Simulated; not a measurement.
# How MgTe absorbs and reflects light

Aim: the dielectric function of MgTe, and the optical constants that follow from it.

Method: DFT, PBE, plane-wave PAW, default files, scalar-relativistic, independent-particle optical response without local fields.

## 1. The starting structure

It takes space group F-43m (No. 216, cubic). The conventional cell has a = 6.464 Å, b = 6.464 Å, c = 6.464 Å, α = 90.00°, β = 90.00°, γ = 90.00°. Nearest to Te lie 4 Mg at 2.80 Å. Nearest to Mg lie 4 Te at 2.80 Å. Farther neighbours and most contacts between anions are not listed.

Coordinates:

```cif
data_structure
_symmetry_space_group_name_H-M 'F-43m'
_symmetry_Int_Tables_number 216
_cell_length_a 6.4640
_cell_length_b 6.4640
_cell_length_c 6.4640
_cell_angle_alpha 90.000
_cell_angle_beta 90.000
_cell_angle_gamma 90.000
_cell_volume 270.09
loop_
_atom_site_label
_atom_site_type_symbol
_atom_site_symmetry_multiplicity
_atom_site_Wyckoff_symbol
_atom_site_fract_x
_atom_site_fract_y
_atom_site_fract_z
_atom_site_occupancy
Te1 Te 4 d 0.25000 0.25000 0.75000 1
Mg1 Mg 4 a 0.00000 0.00000 0.00000 1
```

## 2. Ground state and bands

First the ground state: is it a metal or has it a gap?

This step: DFT, PBE, plane-wave PAW, default files, scalar-relativistic, ground state.

File input.yaml:

```yaml
crystal:
  lattice:
    - [0.0, 3.2319988239, 3.2319988239]
    - [3.2319988239, 0.0, 3.2319988239]
    - [3.2319988239, 3.2319988239, 0.0]
  atoms:
    - { symbol: Te, position: [0.25, 0.25, 0.25] }
    - { symbol: Mg, position: [0.0, 0.0, 0.0] }
kpoints:
  mp_grid: { grid: [6, 6, 6] }
  band_path:
    path:
      - [[0.0, 0.0, 0.0], [0.5, 0.0, 0.5], [0.5, 0.25, 0.75], [0.375, 0.375, 0.75], [0.0, 0.0, 0.0], [0.5, 0.5, 0.5], [0.625, 0.25, 0.625], [0.5, 0.25, 0.75], [0.5, 0.5, 0.5], [0.375, 0.375, 0.75]]
      - [[0.625, 0.25, 0.625], [0.5, 0.0, 0.5]]
    npoints: 6
scf:
  occupations: { method: fermi_dirac, width: 0.05 }
  n_extra_bands: 6
hamiltonian:
  xc: pbe
  pseudopotentials: { kind: paw }
output:
  forces: true
  stress: true
  populations: true
  write_bands: true
  write_density: true
  write_potential: true
  elf: true
  volumetric_format: npy
```

Command:

```console
> dft run input.yaml --threads 4 --pin off --max-ram 8192MiB --backend cpu --events-out ev --progress --plain --runs-dir out
```

Numbers of over 12 decimals in the logs are rounded to 6 here.

What it wrote:

```text
scf.n_extra_bands = 6 over 13 filled bands (N_el = 26.0): the run solves 19 bands
Engine: dft, aarch64-unknown-linux-gnu
Pseudopotentials: kind: paw
Pseudopotential: Te, paw, valence charge 16, recommended cutoff 420 eV (normal), Te.paw
Pseudopotential: Mg, paw, valence charge 10, recommended cutoff 420 eV (normal), Mg.paw
Functional definition: PBE
  parameter kappa = 0.804
  parameter beta = 0.066725
  exchange = pbe_x(kappa = kappa, mu = beta*pi^2/3)
  correlation = pbe_c(beta = beta)
Crystal: 2 atoms, lattice volume = 67.522 Å³
Basis set: ecut = 420 eV, 1363 PW (Γ), exchange–correlation on 64×64×64 points (8 copies of the dense FFT grid, shifted against one another)
Bands: 19, of which v1, the nominal top of the filled ones, is band 13 counted from 1 (12 counted from 0)
Symmetry: 24 space group operations
Space group: F-43m (ITA 216), of the structure as read, at distance tolerance 4.1e-5 Å
k-points: 16 of 216 (time reversal used)
Non-local potential: Te, projectors of the file, l = 0: 2, l = 1: 2, l = 2: 2, l = 3: 2
Non-local potential: Mg, projectors of the file, l = 0: 3, l = 1: 2, l = 2: 1
PAW form: soft (Blöchl's): semilocal exchange-correlation on the pseudo side does not see the compensation charge
PAW one-centre angular grid: Te, 590 points (default); XC on 64 Gauss nodes
PAW one-centre angular grid: Mg, 110 points (default); XC on 64 Gauss nodes
Initial density: superposition of atomic densities (neutral atoms: chi_scale 0, normalization atom), corrected by the library's trained network
Initial wavefunctions: pseudopotential atomic-orbital guess
Functional: x = pbe(κ = 0.804, μ = 0.219515), c = pbe(β = 0.066725)
SCF iter   1: F=—  HF=-8905.520224 eV  |F-HF|=—  |Δ(HF+E_count)|=         —  Δρ=8.46e-4  dr2=8.67e-4  ethr=1.77e-3  ⟨swp⟩=6.1  Hψ=1653  notcnv=0  defer=1
preconditioner: auto → none  [insulator: Δε(μ)=2.409 eV  Ē_g=10.321 eV  σ=0.050 eV  W_gap=1.00  n_scr=14 (ndim 8)  ℏωp=12.8 eV  f_vac=0.114  D(μ)=0.00/eV (n_scr^D=0)  ε∞_Penn≈2.5]
SCF iter   2: F=—  HF=-8905.518850 eV  |F-HF|=—  |Δ(HF+E_count)|=   1.37e-3  Δρ=3.41e-4  dr2=8.12e-5  ethr=3.33e-6  ⟨swp⟩=2.6  Hψ=637  notcnv=0  defer=1
SCF iter   3: F=—  HF=-8905.518839 eV  |F-HF|=—  |Δ(HF+E_count)|=   1.09e-5  Δρ=9.96e-5  dr2=5.11e-6  ethr=3.12e-7  ⟨swp⟩=2.0  Hψ=473  notcnv=0  defer=2
SCF iter   4: F=—  HF=-8905.518841 eV  |F-HF|=—  |Δ(HF+E_count)|=   2.30e-6  Δρ=4.39e-5  dr2=9.02e-7  ethr=1.97e-8  ⟨swp⟩=2.0  Hψ=425  notcnv=0  defer=1
iter 5 did not close the SCF: its close was put off for the readings that it lacked (scf_convergence_deferred on its scf_iter line)
SCF iter   5: F=-8905.518843 eV  HF=-8905.518843 eV  |F-HF|=3.98e-8  |Δ(HF+E_count)|=   1.46e-6  Δρ=8.65e-6  dr2=4.55e-8  ethr=3.47e-9  ⟨swp⟩=2.0  Hψ=345  notcnv=0  defer=1
SCF iter   6: F=-8905.518843 eV  HF=-8905.518843 eV  |F-HF|=1.15e-9  |Δ(HF+E_count)|=   6.59e-8  Δρ=9.26e-7  dr2=5.33e-10  ethr=1.75e-10  ⟨swp⟩=10.3  Hψ=2077  notcnv=0
SCF 1 converged in 6 iterations: F = -8905.518843 eV  dr2 = 5.33e-10
  greatest PAW one-centre occupation: 1.000 electrons in one spin orbital (limit 2), on the Mg atom at site 1 (counted from 0), in its partial waves of l = 0
NSCF: frozen V_eff on 62 k-points
SCF converged after 6 iterations
Free energy (F): -8905.518843 eV
Harris-Foulkes:  -8905.518843 eV  (|F-HF|=1.15e-9)
Internal energy: -8905.518843 eV  (E = F + TS)
E sigma→0 (E₀):  -8905.518843 eV
Fermi energy:    5.551359 eV
--- Per-component energies (eV) ---
  E_band       = -668.110621
  E_kinetic    = 256.347547
  E_local      = -3310.793565  (includes V_loc(G=0)·N_el)
  E_nonlocal   = -214.110659
  E_hartree    = 1575.900370
  E_xc         = -153.228657
  E_vxc        = -141.496384  (∫ρ·V_xc dr)
  E_paw        = -4955.789442  (= ΣΔE_a)
  E_vpaw       = -409.858467  (= ΣTr[D̂ρ^β])
  E_aug_tail   = -0.000212  (compensation charges beyond the density's cutoff)
  E_ewald      = -2103.844226
  E_smearing   = -0.000000  (= −TS)
  E_closure    = 0.000000  (closes the sum)
  Σ components = -8905.518843   (vs F -8905.518843, Δ=0.00e0)
--- Forces (eV/Å), atoms counted from 1 ---
  atom   1  Te     0.00000000    -0.00000000     0.00000000
  atom   2  Mg     0.00000000    -0.00000000    -0.00000000
  max |Σ_I F_I| component: 1.31e-16 eV/Å
--- Stress (GPa, compression-positive) ---
        0.743676       0.000000       0.000000
       -0.000000       0.743676       0.000000
       -0.000000       0.000000       0.743676
  P = ⅓ Tr σ = 0.7437 GPa (7.437 kbar)
--- Band table (eV; the first three rows and the last of 16) ---
  k-point 0: bands = [... 9 lower, -5.8806, 4.3008, 4.3008, 4.3008, 6.7210, 9.7730, 9.7730, 9.7730, ... 2 higher]
  k-point 1: bands = [... 9 lower, -5.7515, 3.1209, 4.1832, 4.1832, 7.6006, 9.8112, 10.0296, 10.0296, ... 2 higher]
  k-point 2: bands = [... 9 lower, -5.4607, 1.6823, 3.9772, 3.9772, 7.6665, 10.0084, 10.0084, 11.1815, ... 2 higher]
  k-point 15: bands = [... 9 lower, -5.0892, 1.4987, 2.6355, 2.9244, 8.2230, 9.0366, 11.4066, 11.8056, ... 2 higher]
--- Löwdin populations: 2 sites ---
  site symbol       q [e]
     0     Te     17.1702
     1     Mg      8.6859
  spilling = 0.005536 (of n_electrons = 26.000000)
```

Run time: 1.4 s. Hardware: 4 threads of Arm Neoverse V2, shared host; peak memory 0.34 GiB; 4.8 s of CPU time.

This step gave:

| Quantity | Value |
| --- | --- |
| free energy | -8905.5188 eV |
| Fermi energy | 5.551 eV |
| gap by band count | 2.420 eV |
| electrons | 26 |
| symmetry operations | 24 |
| pressure | 0.7437 GPa |
| gap on the k-mesh | 2.420 eV |
| volume | 67.52 Å³ |
| gap on the path | 2.420 eV |
| least direct gap on the path | 2.420 eV |

There is a gap, 2.42 eV on the path, so no carriers' term is needed. The cell is left with a pressure of 0.7 GPa, as it stands unrelaxed at this level.

The electronic bands at the labelled points (eV, zero at the Fermi level; v1 is the highest filled band, c1 the lowest empty one):

```
    point      v4     v3     v2     v1    c1    c2    c3    c4
        Γ  -11.43  -1.25  -1.25  -1.25  1.17  4.22  4.22  4.22
  halfway  -11.07  -3.15  -1.92  -1.92  2.73  2.94  5.54  5.82
        X  -10.64  -4.28  -2.42  -2.42  1.60  2.29  8.36  8.36
  halfway  -10.64  -4.14  -2.74  -2.56  2.25  3.00  6.60  6.98
        W  -10.64  -3.93  -3.11  -2.69  3.33  4.38  4.94  5.16
  halfway  -10.65  -3.99  -3.14  -2.44  2.72  4.05  5.58  5.95
        K  -10.66  -4.04  -3.18  -2.20  2.21  3.97  6.66  6.69
  halfway  -11.05  -3.40  -2.24  -1.47  3.03  4.11  4.68  4.80
        Γ  -11.43  -1.25  -1.25  -1.25  1.17  4.22  4.22  4.22
  halfway  -11.16  -3.22  -1.48  -1.48  2.20  4.55  4.55  4.85
        L  -10.85  -4.45  -1.67  -1.67  1.97  4.28  4.28  6.10
  halfway  -10.77  -4.25  -2.56  -1.88  2.70  4.00  5.07  6.05
        U  -10.66  -4.04  -3.18  -2.20  2.21  3.97  6.66  6.69
  halfway  -10.65  -3.99  -3.14  -2.44  2.72  4.05  5.58  5.95
        W  -10.64  -3.93  -3.11  -2.69  3.33  4.38  4.94  5.16
  halfway  -10.75  -4.19  -2.70  -2.02  3.08  3.63  5.44  5.98
        L  -10.85  -4.45  -1.67  -1.67  1.97  4.28  4.28  6.10
  halfway  -10.77  -4.25  -2.56  -1.88  2.70  4.00  5.07  6.05
        K  -10.66  -4.04  -3.18  -2.20  2.21  3.97  6.66  6.69
jump to U  -10.66  -4.04  -3.18  -2.20  2.21  3.97  6.66  6.69
  halfway  -10.64  -4.21  -2.71  -2.36  1.85  2.73  7.71  7.73
        X  -10.64  -4.28  -2.42  -2.42  1.60  2.29  8.36  8.36
```

The electronic bands as a text plot (rows in eV, shown from -9.3 to 6.8 only):

```
    6.4 | +   ++    +   ++ ++  +    ++   +++  +++   + +++++  +
    5.8 |  +++      ++ +  +  ++        ++   +++ ++ + +     ++
    5.1 |  ++        ++   ++++++      +     +    ++++ +    +
    4.4 |++           +    +++++++++++++++++ ++  +++   ++++ +
    3.8 | +         ++ +++     +++         ++  ++   +++   ++ ++
    3.1 |  +++       ++    ++++                  +++++
    2.4 |  ++++++++++  ++++    +      ++  +++++++     ++ +++++ ++
    1.8 | +     ++++            ++ +++  ++              +     +++
    1.1 |+                        +
    0.4 |
   -0.2 |
   -0.9 |
   -1.6 |****              ******************         ******
   -2.2 |  *********   ****  **     **     ******* ****   *******
   -2.9 |    *      *********  *      *      *********      ****
   -3.6 |     **           ****        *
   -4.3 |       ***********             *************************
   -4.9 |
   -5.6 |
   -6.3 |
   -6.9 |
   -7.6 |
   -8.3 |
   -8.9 |
         Γ       X    W  K        Γ      L     U  W     L   K|U X
```

Valence density in the ac plane of a cell with a along [110], b along [-110] and c along [001] of the cube at fractional y = 0.000, with atoms of Te and Mg within 0.2 Å of it. It is the smooth field of the valence electrons, not physical close to the nuclei.

Values in e/Å³, 10 rows by 16 columns, each cell a mean:
```
 8  0  0  0  0  0  0  5  8  0  0  0  0  0  0  5
 0  0  1  3  4  1  0  0  0  0  1  3  4  1  0  0
 0  0  1  9 12  2  0  0  0  0  1  9 12  2  0  0
 0  0  0  2  2  1  0  0  0  0  0  2  2  1  0  0
 0  0  0  0  0  0  0  0  0  0  0  0  0  0  0  0
 0  0  0  0  0  0  0  0  0  0  0  0  0  0  0  0
 0  0  0  0  0  0  0  0  0  0  0  0  0  0  0  0
 0  0  0  0  0  0  0  0  0  0  0  0  0  0  0  0
 0  0  0  0  0  0  0  0  0  0  0  0  0  0  0  0
13  1  0  0  0  0  0  8 13  1  0  0  0  0  0  8
```

Electrostatic potential energy in the ac plane of a cell with a along [110], b along [-110] and c along [001] of the cube at fractional y = 0.000, with atoms of Te and Mg within 0.2 Å of it. With pseudopotentials it is smooth inside the atoms' cores, unlike the true potential.

Values in eV, 10 rows by 16 columns, each cell a mean:
```
-33  -7   4   1   0   4  -1 -27 -33  -7   4   1   0   4  -1 -27
  0   3  -5  -1   4  -8   3   1   0   3  -5  -1   4  -8   3   1
  8   6  -8  15  19  -6   3   8   8   6  -8  15  19  -6   3   8
  9   8  -1  -6  -4  -5   7   9   9   8  -1  -6  -4  -5   7   9
 10   9   8   5   4   7   9  10  10   9   8   5   4   7   9  10
 10  10   9   9   9   9   9  10  10  10   9   9   9   9   9  10
  9   9   9   9   9   9   9   9   9   9   9   9   9   9   9   9
  7   8   9   9   9   9   8   7   7   8   9   9   9   9   8   7
 -5   2   7   9   9   8   4  -3  -5   2   7   9   9   8   4  -3
-39 -11   5   8   8   6  -3 -34 -39 -11   5   8   8   6  -3 -34
```

## 3. Spectrum

The spectrum is a sum over vertical transitions between filled and empty bands at the fixed density, so many empty bands are needed.

This step: DFT, PBE, plane-wave PAW, default files, scalar-relativistic, independent-particle optical response without local fields.

input.yaml, the sections that differ from step 2:

```yaml
kpoints:
  mp_grid: { grid: [6, 6, 6] }
scf:
  occupations: { method: fixed }
output:
  optics:
    e_range: [0, 22]
    de: 0.05
    sigma: 0.1
    nscf_kmesh: { grid: [10, 10, 10] }
    bands: { spectra_wanted_up_to: 22 }
# crystal, hamiltonian: as in step 2
```

What it wrote:

```text
[...]
Crystal: 2 atoms, lattice volume = 67.522 Å³
Basis set: ecut = 420 eV, 1363 PW (Γ)
Bands: 17, of which v1, the nominal top of the filled ones, is band 13 counted from 1 (12 counted from 0)
Symmetry: 24 space group operations
[...]
k-points: 16 of 216 (time reversal used)
[...]
SCF iter   1: F=—  HF=-8905.520439 eV  |F-HF|=—  |Δ(HF+E_count)|=         —  Δρ=8.30e-4  dr2=8.48e-4  ethr=1.77e-3  ⟨swp⟩=5.0  Hψ=1232  notcnv=0  defer=28
[...]
SCF iter   7: F=-8905.518861 eV  HF=-8905.518861 eV  |F-HF|=3.64e-12  |Δ(HF+E_count)|=   1.65e-9  Δρ=1.49e-7  dr2=9.10e-12  ethr=1.00e-12  ⟨swp⟩=5.4  Hψ=1343  notcnv=0
SCF 1 converged in 7 iterations: F = -8905.518861 eV  dr2 = 9.10e-12
[...]
NSCF: frozen V_eff on 47 k-points
[...]
output.optics: what the bands over the 48 summed would add to eps1, eps2 and the energy-loss function is held between a lower and an upper bound (5 Lanczos steps). eps1, eps2 and their loss function (loss_summed_bands) are given on every row as the summed bands alone make them. Along an axis, on a row where the two bounds hold the loss function to about 1 % of the greater of itself and 0.5 % of |1/eps|, its cell (loss_completed) is given, with the completed eps1 and eps2 that it is formed of (a cell that is left empty reads nan in the table and null in the record). The two bounds hold it so along every axis on all 441 rows up to 22.000 eV. [rest of the remark cut]
SCF converged after 7 iterations
Free energy (F): -8905.518861 eV
[...]
Internal energy: -8905.518861 eV  (E = F + TS)
E sigma→0 (E₀):  -8905.518861 eV
Fermi energy:    4.300827 eV
[...]
--- Band table (eV; the first three rows and the last of 16) ---
  k-point 0: bands = [... 9 lower, -5.8806, 4.3008, 4.3008, 4.3008, 6.7210, 9.7730, 9.7730, 9.7730]
  k-point 1: bands = [... 9 lower, -5.7515, 3.1209, 4.1832, 4.1832, 7.6006, 9.8112, 10.0296, 10.0296]
  k-point 2: bands = [... 9 lower, -5.4607, 1.6823, 3.9772, 3.9772, 7.6665, 10.0084, 10.0084, 11.1815]
  k-point 15: bands = [... 9 lower, -5.0892, 1.4988, 2.6355, 2.9244, 8.2230, 9.0366, 11.4066, 11.8056]
```

Wall time 11 s (4 threads); peak memory 0.76 GiB.

This step gave:

- electronic dielectric constant ε∞, mean over x, y and z (by symmetry where fewer were run): 6.053
- absorption onset, first axis (α over 10⁴ cm⁻¹, or the direct gap if that lies higher): 2.451 eV
- main peak of Im epsilon, first axis: 4.625 eV
- centre of weight of the strongest loss peak in the window: 13.83 eV
- photocurrent from vertical transitions in a film 500 nm thick on a perfect mirror (two passes), AM1.5G, no front reflection, all carriers collected: 6.630 mA/cm²
- least direct gap on the mesh: 2.420 eV
- bands summed: 48
- spectra valid up to: 31.04 eV
- program's estimate of the k-sum error in Im epsilon: 0.09 %
- electrons in the f-sum: 15.98

The Im ε, any direction has structure finer than the step of the table below, so its rows give means over 1 eV, whole bins alone (the curve runs from 0 to 22 eV). Peaks (eV: height): 4.6: 21.7, 6.0: 10.0.

Table of Im ε, any direction by photon energy; means over each step:

```csv
photon energy (eV),"Im ε, any direction"
1,0
2,0.0287
3,1.10
4,8.38
5,12.4
6,8.68
7,4.32
8,2.47
9,1.42
10,0.853
11,0.488
12,0.430
13,0.417
14,0.378
15,0.333
16,0.230
17,0.189
18,0.154
19,0.122
20,0.108
21,0.0707
```

Table of Re ε, any direction by photon energy:

```csv
photon energy (eV),"Re ε, any direction"
0,6.05
1,6.28
2,7.18
3,9.40
4,11.8
5,-2.65
6,-0.192
7,-3.63
8,-2.25
9,-1.75
10,-1.03
11,-0.577
12,-0.188
13,-0.0117
14,0.236
15,0.153
16,0.298
17,0.370
18,0.448
19,0.518
20,0.561
21,0.614
22,0.660
```

Values under 1 per cm are given as 1. Absorption coefficient, any direction against photon energy:

```csv
photon energy (eV),"absorption coefficient, any direction (1/cm)"
0.000,1
0.500,1
1.000,1
1.500,1
2.000,1
2.500,15819
3.000,52764
3.500,1.0e5
4.000,4.2e5
4.500,9.8e5
5.000,1.3e6
5.500,9.1e5
6.000,1.4e6
6.500,1.6e6
7.000,1.5e6
7.500,1.4e6
8.000,1.4e6
8.500,1.3e6
9.000,1.3e6
9.500,1.2e6
10.000,1.1e6
10.500,1.1e6
11.000,9.1e5
11.500,7.7e5
12.000,7.0e5
12.500,6.1e5
13.000,6.0e5
13.500,5.7e5
14.000,4.0e5
14.500,6.0e5
15.000,4.8e5
15.500,3.8e5
16.000,3.2e5
16.500,3.0e5
17.000,2.6e5
17.500,2.3e5
18.000,2.1e5
18.500,1.8e5
19.000,1.6e5
19.500,1.6e5
20.000,1.5e5
20.500,1.1e5
21.000,1.0e5
21.500,86758
22.000,76373
```

Table of loss function −Im 1/ε at q → 0, any direction by energy loss; read off at these points:

```csv
energy loss (eV),"loss function −Im 1/ε at q → 0, any direction"
2.00,0
2.50,0.00509
3.00,0.0119
3.50,0.0128
4.00,0.0385
4.50,0.0383
5.00,0.0857
5.50,0.150
6.00,0.100
6.50,0.110
7.00,0.137
7.50,0.188
8.00,0.221
8.50,0.246
9.00,0.276
9.50,0.346
10.00,0.482
10.50,0.523
11.00,0.854
11.50,1.45
12.00,1.91
12.50,2.40
13.00,2.45
13.50,2.53
13.75,2.86
14.00,2.02
14.50,1.99
15.00,2.58
15.50,2.19
16.00,1.62
16.50,1.34
17.00,1.10
17.50,0.829
18.00,0.704
18.50,0.537
19.00,0.416
19.50,0.388
20.00,0.337
20.50,0.241
21.00,0.194
21.50,0.153
22.00,0.127
```

Refractive index n and extinction k against photon energy:

| photon energy (eV) | n | k |
| --- | --- | --- |
| 0 | 2.46 | 0 |
| 1 | 2.51 | 0 |
| 2 | 2.68 | 0 |
| 3 | 3.07 | 0.174 |
| 4 | 3.58 | 1.04 |
| 5 | 2.09 | 2.65 |
| 6 | 2.21 | 2.25 |
| 7 | 0.951 | 2.13 |
| 8 | 0.742 | 1.67 |
| 9 | 0.477 | 1.41 |
| 10 | 0.428 | 1.10 |
| 11 | 0.298 | 0.816 |
| 12 | 0.383 | 0.579 |
| 13 | 0.445 | 0.458 |
| 14 | 0.563 | 0.284 |
| 15 | 0.501 | 0.313 |
| 16 | 0.580 | 0.196 |
| 17 | 0.627 | 0.151 |
| 18 | 0.679 | 0.117 |
| 19 | 0.724 | 0.0809 |
| 20 | 0.753 | 0.0732 |
| 21 | 0.785 | 0.0474 |
| 22 | 0.813 | 0.0343 |

At chosen wavelengths:

```csv
wavelength (nm),n,k,R (%),1/α
1550,2.49,0.000,18.2,over 1 mm
800,2.58,0.000,19.5,over 1 mm
633,2.67,0.000,20.7,over 1 mm
532,2.81,0.005,22.6,8.4 µm
365,3.37,0.247,29.7,118 nm
308,3.61,1.056,35.4,23 nm
248,2.09,2.646,49.5,7.5 nm
```

Rows near the edge hang on the gap, which this functional as a rule makes too small, and phonon-assisted absorption is left out.

Through 1 µm of it, D65 light comes out yellow (x = 0.460, y = 0.503; 55 % transmitted). A larger true gap would move the edge to shorter wavelengths and change the colour.

The f-sum over the summed bands holds 16.0 of the cell's 26 electrons outside the frozen cores, 18 of which lie in bands more than 12 eV below the Fermi level, whose transitions come at higher energies. Up to 22 eV the strength has a mean oscillator energy of 5.8 eV, well above the main peak, so higher transitions carry much of it.

(Continued in part 2 of 2.)

[Logs are printed without paths, hosts, clocks, repeated set-up lines and the standing remarks that a program may print on its own settings, such as how far it seeks lower states.]

[Hosts, paths, dates, database ids (printed as entryN), source tags and the programs' standing remarks are cut or masked in the printed files.]
